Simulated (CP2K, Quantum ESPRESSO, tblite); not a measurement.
**Glassy 69GeO2-31ZnO (mol %) (78 atoms) in CP2K**

How do the settings of CP2K change the result for glassy 69GeO2-31ZnO (mol %) (78 atoms)? A plane-wave run serves as the yardstick.

Method: the method is named at each step, in CP2K 2026.2.

### 1. Starting point

The cell holds 78 atoms: 20 Ge, 9 Zn and 49 O. Cell: a = 10.468 Å, b = 10.468 Å, c = 10.468 Å, α = 90.0°, β = 90.0°, γ = 90.0°. 78 atoms (20 Ge, 9 Zn, 49 O) placed at random at 3.98 g/cm³, melted at 4000 K for 10 ps at fixed volume with the Morse and Coulomb pair potential with partial charges (Pedone, Malavasi, Menziani, Cormack and Segre, J. Phys. Chem. B 110, 11780 (2006)). Quenched from 4000 K to 300 K at 20 K/ps and fixed volume, held 10 ps at zero pressure. Then every atom was moved at random, 0.02 Å r.m.s. a Cartesian component.

The yardstick, on the same geometry:

* method: Kohn-Sham DFT, PBE, SSSP efficiency 1.3.0 pseudopotentials, plane waves (Quantum ESPRESSO 7.5); sssp-pbe-1.3.0-efficiency, cutoffs 60/480 Ry, Γ point
* r.m.s. force component: 1.458 eV/Å
* longest force: 5.581 eV/Å
* pressure: 7.195 GPa
* gap (highest filled to lowest empty level): 1.22 eV
* time: 3.7 min on 4 MPI ranks of Arm Neoverse V1, shared host
* CPU time: 15 min

### 2. PBE, DZVP-MOLOPT-SR, 800/50 Ry, OT CG

Method: Kohn-Sham DFT, PBE, GTH-PBE pseudopotentials, Gaussian and plane waves, DZVP-MOLOPT-SR-GTH, orbital transformation.

Contents of input.inp:

```
&GLOBAL
  PROJECT cell
  RUN_TYPE ENERGY_FORCE
  PRINT_LEVEL LOW
&END GLOBAL
&FORCE_EVAL
  METHOD QS
  STRESS_TENSOR ANALYTICAL
  &DFT
    BASIS_SET_FILE_NAME BASIS_MOLOPT
    POTENTIAL_FILE_NAME GTH_POTENTIALS
    &MGRID
      CUTOFF 800
      REL_CUTOFF 50
      NGRIDS 5
    &END MGRID
    &QS
      EPS_DEFAULT 1.0E-12
    &END QS
    &SCF
      SCF_GUESS ATOMIC
      EPS_SCF 1.0E-06
      MAX_SCF 30
      &OT
        MINIMIZER CG
        PRECONDITIONER FULL_ALL
        ENERGY_GAP 0.001
      &END OT
      &OUTER_SCF
        EPS_SCF 1.0E-06
        MAX_SCF 8
      &END OUTER_SCF
      &PRINT
        &RESTART OFF
        &END RESTART
      &END PRINT
    &END SCF
    &XC
      &XC_FUNCTIONAL PBE
      &END XC_FUNCTIONAL
    &END XC
    &PRINT
      &MULLIKEN ON
      &END MULLIKEN
      &HIRSHFELD ON
        SHAPE_FUNCTION DENSITY
      &END HIRSHFELD
      &MO_CUBES
        NHOMO 1
        NLUMO 4
        WRITE_CUBE F
      &END MO_CUBES
    &END PRINT
  &END DFT
  &SUBSYS
    &CELL
      A 10.46827 0.00000 0.00000
      B 0.00000 10.46827 0.00000
      C 0.00000 0.00000 10.46827
    &END CELL
    &TOPOLOGY
      COORD_FILE_NAME structure.xyz
      COORD_FILE_FORMAT XYZ
    &END TOPOLOGY
    &KIND Ge
      BASIS_SET DZVP-MOLOPT-SR-GTH-q4
      POTENTIAL GTH-PBE-q4
    &END KIND
    &KIND Zn
      BASIS_SET DZVP-MOLOPT-SR-GTH-q12
      POTENTIAL GTH-PBE-q12
    &END KIND
    &KIND O
      BASIS_SET DZVP-MOLOPT-SR-GTH-q6
      POTENTIAL GTH-PBE-q6
    &END KIND
  &END SUBSYS
  &PRINT
    &FORCES ON
    &END FORCES
    &STRESS_TENSOR ON
    &END STRESS_TENSOR
  &END PRINT
&END FORCE_EVAL
```

Contents of structure.xyz:

```xyz
78

Ge 4.56867 0.66536 3.27249
Ge 8.15572 3.88279 6.79454
Ge 5.40288 3.58423 8.71996
Ge 6.46143 0.20675 5.60377
Ge 1.86367 0.43925 5.33358
Ge 1.09624 10.04546 2.12234
Ge 7.30675 10.04043 1.75469
Ge 2.43387 3.78784 9.36282
Ge 0.12164 7.33114 3.31792
Ge 1.45195 3.78334 6.10803
Ge 3.96726 3.69467 2.02446
Ge 7.76254 2.88495 0.63762
Ge 7.69313 7.03551 7.35898
Ge 3.00837 5.82790 4.06012
Ge 6.52456 7.52041 10.42797
Ge 4.21704 0.67196 8.03890
Ge 0.11965 1.64886 10.12920
Ge 3.64327 9.14602 0.27971
Ge 1.27818 6.93942 9.34408
Ge 5.99476 7.61117 4.61682
Zn 6.93115 5.44298 2.31757
Zn 6.52927 3.19450 3.91419
Zn 3.12091 5.82727 7.15213
Zn 9.25269 4.29053 3.67708
Zn 9.45410 9.89147 4.57139
Zn 9.61113 0.85411 7.20102
Zn 0.18047 8.19299 6.55324
Zn 9.32021 9.11692 9.20266
Zn 9.20465 6.30567 0.70420
O 1.70528 6.95460 3.84594
O 9.69498 6.05767 2.58954
O 1.71083 2.19834 5.47313
O 6.53953 3.37979 10.08241
O 2.93970 4.81771 2.79681
O 2.70008 4.88292 5.39556
O 9.38187 2.84276 7.13570
O 5.82873 1.34936 4.30769
O 8.13018 0.50980 5.75210
O 9.89409 7.91338 4.81519
O 6.61940 7.19851 3.12028
O 4.41866 6.68744 4.41143
O 9.89806 0.43255 9.02019
O 4.26865 4.88586 8.43994
O 3.66526 3.74366 0.31122
O 3.24537 0.13169 4.17359
O 2.78540 9.80312 1.53957
O 3.94392 2.06508 2.53353
O 9.41296 2.84611 10.46670
O 3.03015 0.31991 6.81704
O 0.38513 0.61334 1.06871
O 4.06996 10.21462 9.37873
O 10.16867 7.30884 9.84195
O 7.30863 6.13933 0.48657
O 8.28961 9.83190 3.08448
O 5.50338 4.26289 2.67412
O 6.84520 7.15611 5.92535
[... 18 atom lines left out ...]
O 5.58367 10.20782 2.15803
O 0.32598 8.46025 2.14411
O 7.41248 1.20992 1.14303
O 7.78944 3.96496 5.08266
```

On the command line:

```console
$ OMP_NUM_THREADS=1 mpirun -np 4 cp2k.psmp -i input.inp > output.txt
```

Numbers of over 12 decimals in the logs are rounded to 6 here.

The log of the run:

```text
CP2K| version string:                                       CP2K version 2026.2
 CP2K| Input file name                                                 input.inp
 GLOBAL| Basis set file name                                        BASIS_MOLOPT
 GLOBAL| Potential file name                                      GTH_POTENTIALS
 GLOBAL| Run type                                                   ENERGY_FORCE
 GLOBAL| Total number of message passing processes                             4
 GLOBAL| Number of threads for this process                                    1
 TOTAL NUMBERS AND MAXIMUM NUMBERS
  Total number of            - Atomic kinds:                                   3
                             - Atoms:                                         78
                             - Shell sets:                                    78
                             - Shells:                                       408
                             - Primitive Cartesian functions:                379
                             - Cartesian basis functions:                   1236
                             - Spherical basis functions:                   1122
  Maximum angular momentum of- Orbital basis functions:                        3
                             - Local part of the GTH pseudopotential:          2
                             - Non-local part of the GTH pseudopotential:      4
 SCF PARAMETERS         Density guess:                                    ATOMIC
                        max_scf:                                              30
                        eps_scf:                                        1.00E-06
                        Outer loop SCF in use
                        eps_scf                                         1.00E-06
                        max_scf                                                8
 Extrapolation method: initial_guess
 Number of electrons:                                                        482
[... lines left out ...]
  Step     Update method      Convergence         Total energy    Change
[... lines left out ...]
  Total energy:                                             -1409.166723
[... lines left out ...]
  Precond_solver : DEFAULT
  Line search    : 2PNT                : 2 energies, one gradient
  stepsize       :    0.15000000                  energy_gap     :    0.00100000
  eps_taylor     :   0.10000E-15                  max_taylor     :             4
  ----------------------------------- OT ---------------------------------------
  Step     Update method      Convergence         Total energy    Change
[...]
- OT LS       0.99E-01                    -1409.1684239310
     5 OT CG       0.99E-01     0.00000111     -1409.1684239332 -2.16E-07
     - OT LS       0.11E+00                    -1409.1684239513
     6 OT CG       0.11E+00     0.00000039     -1409.1684239514 -1.83E-08
  *** SCF run converged in     6 steps ***
  Electronic density on regular grids:       -482.0000000000        0.0000000000
  Core density on regular grids:              481.9999999995       -0.0000000005
  Total charge density on r-space grids:       -0.0000000005
  Total charge density g-space grids:          -0.0000000005
  Overlap energy of the core charge distribution:               3.29096e-05
  Self energy of the core charge distribution:              -2918.804078
  Core Hamiltonian energy:                                    857.103866
  Hartree energy:                                             932.071461
  Exchange-correlation energy:                               -279.539705
  Total energy:                                             -1409.168424
  outer SCF iter =    2 RMS gradient =   0.39E-06 energy =      -1409.1684239514
  outer SCF loop converged in   2 iterations or   70 steps
 !-----------------------------------------------------------------------------!
                     Mulliken Population Analysis
 #  Atom  Element  Kind  Atomic population                           Net charge
       1     Ge       1          2.579020                              1.420980
       2     Ge       1          2.534477                              1.465523
       3     Ge       1          2.561372                              1.438628
[...]
77     O        3          6.751130                             -0.751130
      78     O        3          6.645593                             -0.645593
 # Total charge                            482.000000                 -0.000000
 !-----------------------------------------------------------------------------!
 !-----------------------------------------------------------------------------!
                           Hirshfeld Charges
  #Atom  Element  Kind  Ref Charge     Population                    Net charge
      1       Ge     1       4.000          3.434                         0.566
      2       Ge     1       4.000          3.467                         0.533
      3       Ge     1       4.000          3.414                         0.586
[...]
77       O      3       6.000          6.364                        -0.364
     78       O      3       6.000          6.328                        -0.328
  Total Charge                                                           -0.000
 !-----------------------------------------------------------------------------!
  Eigenvalues of the occupied subspace spin            1
      -0.67698477     -0.67070822     -0.66878376     -0.66224133
      -0.66021922     -0.65631824     -0.65187505     -0.64965559
      -0.64144390     -0.63925934     -0.63789840     -0.63404290
[...]
0.06071025      0.06927779      0.07311603      0.07332923
       0.07821002
 Fermi Energy [eV] :    2.128203
  Using OT eigensolver for additional unoccupied orbitals spin            1
  Lowest Eigenvalues of the unoccupied subspace spin            1
 OT| Eigensolver reached convergence in 197 iterations
       0.11896590      0.18101904      0.18498303      0.18808213
 HOMO - LUMO gap [eV] :    1.109024
 ENERGY| Total FORCE_EVAL ( QS ) energy [hartree]          -1409.168424
 FORCES| Atomic forces [hartree/bohr]
 FORCES|   Atom     x               y               z               |f|
 FORCES|      1  1.38913233E-02 -1.96447903E-02 -9.72423177E-03   2.59508638E-02
 FORCES|      2 -3.21227646E-02  1.75383571E-02 -3.60782155E-03   3.67761111E-02
 FORCES|      3  1.31601175E-02  1.25832868E-03 -1.19865984E-03   1.32743689E-02
[...]
FORCES|     77  8.32507468E-03  2.35958609E-02 -2.36861454E-02   3.44543902E-02
 FORCES|     78  5.29807033E-04  7.75431517E-03 -3.27494801E-02   3.36591525E-02
 FORCES| Sum    -3.77727791E-03  1.30749398E-03 -2.08348128E-03
 FORCES| Total atomic force                                       4.50757841E-03
 STRESS| Analytical stress tensor [bar]
 STRESS|                        x                   y                   z
 STRESS|      x        6.51438282553E+04   2.66936262888E+02  -1.57831818689E+03
 STRESS|      y        2.66936262888E+02   8.34720506208E+04  -9.74516237620E+03
 STRESS|      z       -1.57831818689E+03  -9.74516237620E+03   9.25329877367E+04
 STRESS| 1/3 Trace                                             8.03829555376E+04
```

Banners, paths, timers and routine set-up lines are dropped from the logs unmarked, and long logs keep their key lines alone; longer cuts are marked.

Compared with the plane-wave run:

```
r.m.s. force component                           : 1.422 eV/Å
r.m.s. difference of force components            : 101.3 meV/Å
longest difference of force vectors              : 364.7 meV/Å
force difference over r.m.s. force               : 6.947 %
slope of forces against the reference's          : 0.9727
correlation of force components                  : 0.9979
gap (highest filled to lowest empty level) : 1.109 eV
gap difference                                   : -0.1107 eV
pressure                                         : 8.038 GPa
pressure difference                              : 0.843 GPa
```

Length of the force difference by element (eV/Å):

```
element  atoms   mean  most
     Ge     20   0.19  0.36
      O     49   0.14  0.35
     Zn      9  0.100  0.16
```

A closer look about O57, whose charge lies farthest from its element's mean: 9 atoms, nearest first, numbered in the order of the input, with positions taken from that point.

```
atom      x      y      z  distance (Å)  bonds  Hirshfeld charge (e)     Fx     Fy  Fz (eV/Å)
 O57   0.00   0.00   0.00          0.00      2                 -0.41  -1.25   0.81      -0.62
Ge10   1.28  -0.60   0.98          1.72      4                  0.54  -2.78  -1.93      -4.50
Zn24  -1.38  -0.09  -1.45          2.01      4                  0.53   1.24   0.31       1.20
 O35   2.53   0.50   0.27          2.59      3                 -0.27   1.29  -1.01       4.15
 O32   1.54  -2.19   0.34          2.70      2                 -0.35   0.03  -0.46      -0.49
 O36  -1.25  -1.54   2.01          2.82      2                 -0.37   1.94  -2.00       1.30
 O78  -2.85  -0.42  -0.05          2.88      3                 -0.33   0.03   0.40      -1.68
 Ge2  -2.48  -0.50   1.67          3.03      4                  0.53  -1.65   0.90      -0.19
 O64   1.61  -0.35   2.57          3.06      3                 -0.29   0.58   0.90       1.94
```

Forces lie 6.9 % from the reference's; the SCF took 70 steps.

### 3. GFN1-xTB, OT DIIS

Method: GFN1-xTB tight binding (the program's own implementation), orbital transformation.

Contents of input.inp:

```
&GLOBAL
  PROJECT cell
  RUN_TYPE ENERGY_FORCE
  PRINT_LEVEL LOW
&END GLOBAL
&FORCE_EVAL
  METHOD QS
  STRESS_TENSOR ANALYTICAL
  &DFT
    &QS
      METHOD XTB
      &XTB
        GFN_TYPE 1
        DO_EWALD T
        CHECK_ATOMIC_CHARGES F
      &END XTB
    &END QS
    &SCF
      SCF_GUESS ATOMIC
      EPS_SCF 1.0E-06
      MAX_SCF 30
      &OT
        MINIMIZER DIIS
        PRECONDITIONER FULL_SINGLE_INVERSE
      &END OT
      &OUTER_SCF
        EPS_SCF 1.0E-06
        MAX_SCF 8
      &END OUTER_SCF
      &PRINT
        &RESTART OFF
        &END RESTART
      &END PRINT
    &END SCF
    &PRINT
      &MULLIKEN ON
      &END MULLIKEN
      &MO_CUBES
        NHOMO 1
        NLUMO 4
        WRITE_CUBE F
      &END MO_CUBES
    &END PRINT
  &END DFT
  &SUBSYS
    &CELL
      A 10.46827 0.00000 0.00000
      B 0.00000 10.46827 0.00000
      C 0.00000 0.00000 10.46827
    &END CELL
    &TOPOLOGY
      COORD_FILE_NAME structure.xyz
      COORD_FILE_FORMAT XYZ
    &END TOPOLOGY
  &END SUBSYS
  &PRINT
    &FORCES ON
    &END FORCES
    &STRESS_TENSOR ON
    &END STRESS_TENSOR
  &END PRINT
&END FORCE_EVAL
```

structure.xyz is that of step 2.

On the command line:

```console
$ OMP_NUM_THREADS=1 cp2k.psmp -i input.inp > output.txt
```

The log of the run:

```text
CP2K| version string:                                       CP2K version 2026.2
 CP2K| Input file name                                                 input.inp
 GLOBAL| Basis set file name                                           BASIS_SET
 GLOBAL| Potential file name                                           POTENTIAL
[... lines left out ...]
  Step     Update method    Convergence         Total energy    Change
[... lines left out ...]
  Total energy:                                              -272.881136
[... lines left out ...]
  Step     Update method    Convergence         Total energy    Change
[... lines left out ...]
  *** SCF run converged in    18 steps ***
[... lines left out ...]
  Total energy:                                              -272.883022
[... lines left out ...]
  outer SCF loop converged in   2 iterations or   48 steps
[... lines left out ...]
 Fermi Energy [eV] :   -3.777770
 ENERGY| Total FORCE_EVAL ( QS ) energy [hartree]           -272.883022
[... lines left out ...]
 FORCES|      1  2.45077231E-02 -1.01783895E-02 -2.02244153E-03   2.66142513E-02
 FORCES|      2 -3.02572733E-02  9.65901410E-03 -6.18857205E-03   3.23588870E-02
 FORCES|      3 -4.51851640E-03  5.98408058E-03 -1.06664255E-03   7.57389841E-03
[...]
FORCES|     77  1.22755606E-02  1.10919305E-02 -1.92140528E-02   2.53554754E-02
 FORCES|     78  5.63597802E-04 -7.22230627E-04 -3.17941010E-02   3.18072966E-02
 FORCES| Sum     5.01768765E-15 -8.16859601E-15  3.84414722E-15
 FORCES| Total atomic force                                       1.03286310E-14
 STRESS| Analytical stress tensor [bar]
 STRESS|                        x                   y                   z
 STRESS|      x       -1.00520743731E+04  -1.28604596779E+04  -7.76410368985E+03
 STRESS|      y       -1.28604596779E+04  -2.06325772074E+04  -1.99707597421E+04
 STRESS|      z       -7.76410368985E+03  -1.99707597421E+04   1.25637650138E+03
 STRESS| 1/3 Trace                                            -9.80942502636E+03
```

Numbers from this run, and their distance from the reference:

```yaml
r_m_s_force_component: 1.01 eV/Å
r_m_s_difference_of_force_components: 681.4 meV/Å
longest_difference_of_force_vectors: 2700 meV/Å
force_difference_over_r_m_s_force: 46.72 %
slope_of_forces_against_the_reference_s: 0.6307
correlation_of_force_components: 0.9106
pressure: -0.9809 GPa
pressure_difference: -8.176 GPa
```

Against the first run (6.9 %), the force difference from the reference is 47 % (48 SCF steps against 70); the model has changed, so this is no error of the program alone.

[end of part 1 of 4]

[Also dropped from logs without a mark: logging warnings of Python, and SIESTA's first energy breakdown and zero terms.]

[Logs are printed without paths, hosts, clocks, repeated set-up lines and the standing remarks that a program may print on its own settings, such as how far it seeks lower states.]

[Hosts, paths, dates, database ids (printed as entryN), source tags and the programs' standing remarks are cut or masked in the printed files.]
